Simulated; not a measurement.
# Angle-resolved view of the (100) face of bcc W (8-atom slab), part 2 of 3

How far below the vacuum do the levels of the (100) face of bcc W (8-atom slab) lie, and where along the normal do they sit? Spin–orbit coupling is left out of the bands unless a step names it.

What experiments report for this system:
- Band energy, second peak, energy below Fermi level (Ref. 1): 0.78 eV (field emission energy spectroscopy; clean tungsten facet, earlier experiment; literature value; field emission peak position, energy given as positive below Fermi level). Quoted in “Surface States and Resonances in Field Emission from Low Index Facets of Clean Tungsten”, 2001, arxiv:cond-mat/0105500.

DFT, PBEsol, plane-wave PAW, scalar-relativistic; PAW set soft_1.

So far, work function, upper face (eV): step 2 (relaxation) 4.20.

## (3) Layer-resolved bands, DOS and potential (continued)

A(k,E), total over k along the path and E. Zero: Fermi level.

Ten even steps from '_' (0.0 eV⁻¹) to '@' (11.0 eV⁻¹), each cell a mean:
```
__..==..::::::..----::--::==----==++::..--------::..::....__
____----____....::--::......--====::----..________--....____
______----..::::::--++**==++++++------::------::--__....____
--..__..--==--====++++**%%**--::::::--------==++::::::__..--
__::..__..::::::--==**##**####++::::--++======--++::__..::__
____::________....::..++@@++::--------..::::::..__::..::____
--::..::____....::::**##++####==--++++--::::::--::..==..----
....--==--------==**++::::::++******++++----------====++....
==++**++++----++**==::______..====--::::----....--++==++**==
##++==##@@@@%%**==..__________..====--==++++======--::::==##
==++****##@@++--..__________......::==----==******##%%%%++==
%%%%**++====##--::..............__....--==----==++==--**%%%%
==--------====++==::::............__....______..::------====
____..::==::::======----------::..::------------::::--..____
__....::::------==--::::::::----++++--::..______::++--....__
----::::::......--==--::::::--==--::....::----++##--..::----
____....__....____::==++++++==::::......----==++::::--..____
----::....____..______......________::======--..______::----
__________....__..______________....::--....________________
____________....__....______....__..::______________________
________________..____......______..________________________
______________..__..____________....________________________
```
Columns: k along the path (Å⁻¹) from 0 to 3.39; rows upwards: E (eV) from -7.7 to 1.29.

A(k,E), top over k along the path and E. Zero: Fermi level.

Ten even steps from '0' (0.01 eV⁻¹) to '9' (3.35 eV⁻¹), each cell a mean:
```
026124211223233244112332114210
004400222210112441220000142200
000552223355455422212233411200
100136566767974112232245223001
010012224588698632343333530010
001000011113642343212221021100
321100112144234334432111113123
113332222331112455553332223411
567643324310000233223210234565
755797653100000023344444322247
344445330000000111322355677743
333334631111110101112122322333
322224454321112110000001233223
001121133444433311344444322100
001111112212222355311000132100
321110101221112211101123410123
000001000123332111112232111000
110000010000100000122210000111
000000101000000011110000000000
000000010110001100100000000000
000000001001110001000000000000
000000000100000010000000000000
```
Columns: k along the path (Å⁻¹) from 0 to 3.39; rows upwards: E (eV) from -7.7 to 1.29.

A(k,E), middle over k along the path and E. Zero: Fermi level.

Ten even steps from '0' (0.0 eV⁻¹) to '9' (5.0 eV⁻¹), each cell a mean:
```
000000003312132223112223200000
000000001320102332220000000000
000000001244234334323221000000
410000001122332111223322100014
021000000123232211233332210120
002000000114741112211221011200
211200002268676333432123313112
001332224642124444443223353310
122232365310001432112100344221
322577742100000143112323332123
346568521000000112422344346633
997533421111111100134445532699
433222232110001000110000013334
001232232211111102210000013100
001124333222222233210000142100
111111113421112432102345731111
002100000145454211112224333200
432210010001110000134341000244
000001001000000011232100000000
000000100010001100200000000000
000000000001110001000000000000
000000010000000001000000000000
```
Columns: k along the path (Å⁻¹) from 0 to 3.39; rows upwards: E (eV) from -7.7 to 1.29.

Peaks of A(k,E) at the labelled points: for each region the eleven nearest the zero at most, each over 6 % of that point's highest, and the highest may be left out; weight and spread sum the levels within three half widths or 0.3 eV, so near peaks share levels. Peaks of the spectral function, the first 40 of 77 rows:

```csv
point,weight on,E (eV),A (1/eV),weight near the peak,rms spread of levels (eV)
M,total,-3.42,16.44,4,0.015
M,total,-3.08,9.283,2,0
M,total,-2.58,14.28,4,0.033
M,total,-2.06,8.504,2,0
M,total,-1.26,8.176,2,0
M,total,-0.08,8.095,2,0
M,top,-3.42,1.869,0.406,0.013
M,top,-3.08,2.205,0.49,0
M,top,-2.58,4.77,1.351,0.033
M,top,-2.06,3.172,0.758,0
M,top,-1.26,2.272,0.555,0
M,top,-0.08,1.221,0.296,0
M,middle,-4.98,1.424,0.341,0
M,middle,-3.74,4.101,2.399,0.143
M,middle,-3.44,9.555,3.269,0.136
M,middle,-3.08,3.016,0.606,0
M,middle,-2.58,3.038,0.827,0.033
M,middle,-2.06,1.701,0.388,0
M,middle,-1.26,2.405,0.588,0
M,middle,-0.08,4.503,1.123,0
Γ,total,-4.22,5.14,2,0.086
Γ,total,-4.06,5.001,2,0.086
Γ,total,-3.36,4.188,1,0
Γ,total,-1.66,4.606,1,0
Γ,total,-1.12,19.65,6,0.104
Γ,total,-0.76,11.63,3,0.039
Γ,total,-0.22,15.3,6,0.114
Γ,total,0.02,6.714,6,0.223
Γ,total,0.28,8.936,3,0.126
Γ,total,0.86,4.577,1,0
Γ,top,-4.22,1.958,0.771,0.086
Γ,top,-4.06,1.856,0.771,0.086
Γ,top,-3.36,0.824,0.191,0
Γ,top,-1.66,0.825,0.177,0
Γ,top,-1.1,2.449,0.92,0.132
Γ,top,-0.76,3.489,0.961,0.04
Γ,top,-0.24,6.293,2.303,0.102
Γ,top,0,2.136,2.212,0.224
Γ,top,0.28,2.929,0.945,0.123
Γ,top,0.86,0.851,0.165,0
```

The DOS has structure finer than the step of the table below, so its rows give means over 0.5 eV, whole bins alone (the curve runs from -11.1 to 1.02 eV). Peaks (eV: height): total -4.17: 8.22, -3.17: 12.3, -2.08: 10.5, -0.38: 10.3; W 5d -4.17: 6.50, -3.17: 11.9, -0.38: 9.16; W 6s -6.58: 1.27, -5.97: 1.78, -5.47: 1.82, -4.17: 1.55; W 6p* -1.48: 0.504, -0.17: 0.564.

* holds the states left over by the projection beside any projected weight of its own. The DOS by E, zero at the Fermi level; means over each step; values in states/eV/cell:

```csv
E (eV),total,W 5d,W 6s,W 6p*
-10.0,0,0,0,0
-9.5,0.0253,4.7e-5,0.0250,2.4e-4
-9.0,0.233,9.4e-4,0.229,0.00305
-8.5,0.398,0.00565,0.383,0.00860
-8.0,0.621,0.0219,0.582,0.0173
-7.5,0.647,0.0418,0.585,0.0203
-7.0,1.07,0.123,0.909,0.0370
-6.5,1.51,0.352,1.11,0.0469
-6.0,3.51,1.87,1.57,0.0711
-5.5,4.95,3.24,1.62,0.0898
-5.0,6.17,4.72,1.34,0.110
-4.5,7.47,6.11,1.22,0.139
-4.0,6.64,5.45,1.04,0.143
-3.5,7.17,6.75,0.271,0.149
-3.0,11.2,10.7,0.230,0.250
-2.5,9.76,9.02,0.457,0.286
-2.0,10.3,9.11,0.790,0.443
-1.5,8.39,7.15,0.774,0.466
-1.0,4.31,3.49,0.482,0.342
-0.5,7.98,7.11,0.461,0.409
0.0,6.77,5.86,0.460,0.450
0.5,4.64,3.92,0.391,0.321
```

Sums over each group's atoms; a table of it gives point samples, which can step over narrow peaks. Table of DOS of the group by E, zero at the Fermi level; 7 of 10 lines; values in states/eV:

```csv
E (eV),other layers: W 5d,middle: W 5d,layer 1: W 5d,layer 3: W 5d,layer 2: W 5d,other layers: W 6s,middle: W 6s
-10,0,0,0,0,0,0,0
-9,4.6e-4,1.2e-4,1.9e-4,8.0e-5,1.9e-4,0.0797,0.122
-8,0.00700,0.00565,0.00194,0.00219,0.00287,0.205,0.146
-7,0.0403,0.0409,0.00987,0.0135,0.0169,0.330,0.258
-6,0.631,0.726,0.0911,0.335,0.205,0.581,0.540
-5,1.65,1.28,0.243,0.769,0.641,0.486,0.358
-4,2.26,0.981,0.563,0.635,1.06,0.478,0.102
-3,3.90,2.65,1.07,1.29,1.54,0.0900,0.0474
-2,3.27,2.65,1.22,1.17,0.885,0.308,0.175
-1,1.32,0.735,0.594,0.335,0.392,0.202,0.101
0,2.42,0.634,1.57,0.564,0.281,0.187,0.0463
```

This run's widths, added to any smearing of the DOS itself: Gaussian 0.15 eV, Lorentzian 0.1 eV plus 0.05 an eV of depth. The intensity by binding energy, zero at the Fermi level; values in % of the maximum within 13 eV:

```csv
binding energy (eV),21.2 eV,150 eV,250 eV,1486.7 eV,9251.7 eV
-1.0,1.63,1.69,1.77,1.59,1.66
-0.5,3.21,3.38,3.46,3.07,3.16
0.0,37.1,40.4,39.9,34.0,34.2
0.5,84.1,90.4,89.6,77.6,77.7
1.0,42.7,44.6,47.0,41.8,44.4
1.5,74.1,73.7,78.9,74.3,78.0
2.0,91.4,89.7,95.6,91.5,94.8
2.5,91.1,88.1,92.7,90.2,91.4
3.0,99.9,94.3,99.3,99.5,99.4
3.5,67.1,63.1,68.1,68.2,69.7
4.0,57.1,59.9,65.4,58.0,63.1
4.5,57.6,59.6,66.5,59.7,66.4
5.0,44.1,45.8,53.2,47.3,55.4
5.5,30.7,34.2,41.7,34.3,43.9
6.0,18.3,22.4,28.7,21.4,30.7
6.5,6.97,11.4,15.7,9.10,16.4
7.0,3.40,7.17,10.4,5.02,10.8
7.5,1.93,4.64,6.95,3.08,7.26
8.0,1.28,3.65,5.62,2.26,5.88
8.5,0.879,2.48,3.84,1.57,4.11
9.0,0.651,1.60,2.45,1.07,2.65
9.5,0.509,0.896,1.26,0.688,1.34
10.0,0.417,0.585,0.764,0.499,0.796
10.5,0.350,0.452,0.569,0.402,0.588
11.0,0.299,0.370,0.457,0.336,0.470
```

Maxima picked by a test of local sharpness, so broad peaks and shoulders can be missing; peaks within 0.45 eV of a curve's cut are left out. Valence peaks, by row:

```csv
photon energy (eV),binding energy (eV),height (% of the maximum within 13 eV),main shell,its share (%)
21.2,4.2,59.83,W 5d,99.73
21.2,3.05,99.98,W 5d,99.84
21.2,2.9,100,W 5d,99.83
21.2,2.15,92.62,W 5d,99.69
21.2,0.4,92.25,W 5d,99.65
150,4.2,63.6,W 5d,87.56
150,2.85,95.68,W 5d,97.65
150,2.1,90.37,W 5d,95.12
150,0.4,100,W 5d,96.05
250,4.2,70,W 5d,82.22
250,2.85,100,W 5d,96.3
250,2.1,96.13,W 5d,92.42
250,0.4,98.69,W 5d,93.56
1487,4.25,61.08,W 5d,96
1487,3.1,100,W 5d,99.27
1487,2.15,92.51,W 5d,98.3
1487,0.4,84.66,W 5d,98.36
9252,4.25,67.76,W 5d,84.13
9252,3.1,100,W 5d,96.87
9252,2.1,95.35,W 5d,92.58
9252,0.4,84.75,W 5d,93.07
```

The planar mean, electrostatic potential oscillates, so the rows of the table below give means over windows of 1.55 Å about each position, cut where the curve ends. Its maxima inside the range that stand out by 2 % of the span (Å: eV): 10.4: -8.94, 12.0: -9.84, 13.5: -9.30, 15.1: -9.84, 16.6: -8.94. Its minima: 9.4: -13.0, 11.3: -12.7, 12.7: -12.7, 14.4: -12.7, 15.8: -12.7, 17.6: -13.0.

From the Fermi level. The planar mean, electrostatic potential by z; means over each step:

```csv
z (Å),"planar mean, electrostatic potential (eV)"
0.78,4.20
2.33,4.20
3.88,4.20
5.43,4.07
6.98,-0.0817
8.53,-12.1
10.08,-11.1
11.63,-11.4
13.18,-11.2
14.73,-11.4
16.28,-11.0
17.83,-12.5
19.38,-6.97
20.93,3.51
22.48,4.18
24.03,4.20
25.58,4.20
```

Shapes are the site's partial DOS without matrix elements, which overweights lines from ligand s bands. Table of intensity, W L-beta5 by emission energy less the core level's binding energy, zero at the Fermi level; read off at these points:

emission energy less the core level's binding energy (eV), intensity, W L-beta5 (% of the unpolarised maximum) and a bar from the least value:
```
   -11.00       12.7 
   -10.50       14.4 #
   -10.00       16.4 #
    -9.50       18.8 ##
    -9.00       21.8 ###
    -8.50       25.5 ####
    -8.00       30.0 ######
    -7.50       35.4 ########
    -7.00       41.8 ##########
    -6.50       49.3 #############
    -6.00       57.6 ###############
    -5.50       66.4 ##################
    -5.00       75.2 #####################
    -4.50       83.5 ########################
    -4.00       90.7 ###########################
    -3.50       96.2 #############################
    -3.00       99.4 ##############################
    -2.68      100.0 ##############################
    -2.50       99.8 ##############################
    -2.00       97.4 #############################
    -1.50       92.3 ###########################
    -1.00       85.0 #########################
    -0.50       76.3 ######################
     0.00       66.7 ###################
     0.50       57.2 ###############
     1.00       48.3 ############
```

The spectra weight each projected shell by its atomic cross section (Dirac–Hartree–Slater) and angular factor, for unpolarised light with the analyser at 90° from the beam. Broadening, on top of any smearing of the DOS itself: a Gaussian of 0.15 eV and a Lorentzian of 0.1 eV plus 0.05 times the binding energy (full widths), Fermi edge at 300 K. Each atom is damped by exp[−depth/(λ cos θ)], θ = 60° from the normal, λ from the universal curve. Curves are cut 10 eV under the photon energy, above any shell that the free atom's threshold puts out of reach, or at the lower edge of the window: 11.1 eV at 21.2 eV, 11.1 eV at 150 eV, 11.1 eV at 250 eV, 11.1 eV at 1486.7 eV and 11.1 eV at 9251.7 eV. A star in tables and legends marks shells that hold the states left over by the projection (2.2 % of the filled ones), a stand-in for orbitals that the files don't project on. Dipole terms alone, which is rough above 3 keV; no background, satellites or final-state effects.

How the area divides among the shells (%):

```csv
shell,21.2 eV,150 eV,250 eV,1486.7 eV,9251.7 eV
W 6s,0.1,9.0,13.8,3.3,13.6
W 5d,99.7,90.6,85.5,96.4,85.5
```

Regions along c: top from 16.7 to 22.9 Å, middle from 11.3 to 15.7 Å.

States with weight above 0.08 nearest the zero at M of the zone, within the window kept, -8.0 to 1.3 eV (levels that the program groups as degenerate share a row):

```csv
E (eV),"weight, total","weight, top","weight, middle"
-4.99,2.00,0.56,0.34
-3.74,2.00,0.52,0.86
-3.44,2.00,0.10,1.54
-3.41,2.00,0.31,0.87
-3.07,2.00,0.49,0.61
-2.61,2.00,0.65,0.40
-2.55,2.00,0.70,0.42
-2.07,2.00,0.76,0.39
-1.26,2.00,0.56,0.59
-0.08,2.00,0.30,1.12
```

States with weight above 0.08 nearest the zero at Γ of the zone, within the window kept, -8.0 to 1.3 eV (levels that the program groups as degenerate share a row):

```csv
E (eV),"weight, total","weight, top","weight, middle"
-1.09,2.00,0.31,0.86
-0.84,1.00,0.35,0.11
-0.75,2.00,0.61,0.47
-0.31,2.00,0.75,0.36
-0.23,1.00,0.49,0.01
-0.22,1.00,0.49,0.01
-0.17,1.00,0.29,0.42
0.02,1.00,0.29,0.37
0.29,2.00,0.66,0.51
0.86,1.00,0.17,0.42
```

States with weight above 0.08 nearest the zero at X of the zone, within the window kept, -8.0 to 1.3 eV (levels that the program groups as degenerate share a row):

```csv
E (eV),"weight, total","weight, top","weight, middle"
-3.35,2.00,0.30,1.07
-2.79,2.00,0.32,0.92
-2.78,2.00,0.60,0.35
-2.34,2.00,0.59,0.41
-1.80,2.00,0.59,0.77
-1.12,2.00,0.59,0.72
-0.54,2.00,0.48,0.67
-0.12,2.00,0.43,0.86
0.42,2.00,0.43,0.77
1.29,2.00,0.56,0.62
```

The largest force component on a free atom is 0.064 eV/Å, so the geometry isn't quite at rest for these settings. At the Fermi level the DOS is 6.19 states/eV a cell, and on the broadened curves W 5d holds 87 % of the total there.

Run time: 43 s on 4 threads of Intel Xeon at 2.50GHz (Skylake/Cascade Lake), shared host (SCF, states at listed k-points and DOS, PBEsol, W, 8 atoms, k-mesh 12×12×1, cutoff 420 eV).

[end of part 2 of 3]

[Logs are printed without paths, hosts, clocks, repeated set-up lines and the standing remarks that a program may print on its own settings, such as how far it seeks lower states.]

[Hosts, paths, dates, database ids (printed as entryN), source tags and the programs' standing remarks are cut or masked in the printed files.]

[Maps of the electrostatic potential energy from the program leave out the sawtooth potential of an applied field or a dipole correction, so their vacuum need not be flat; work functions include it.]
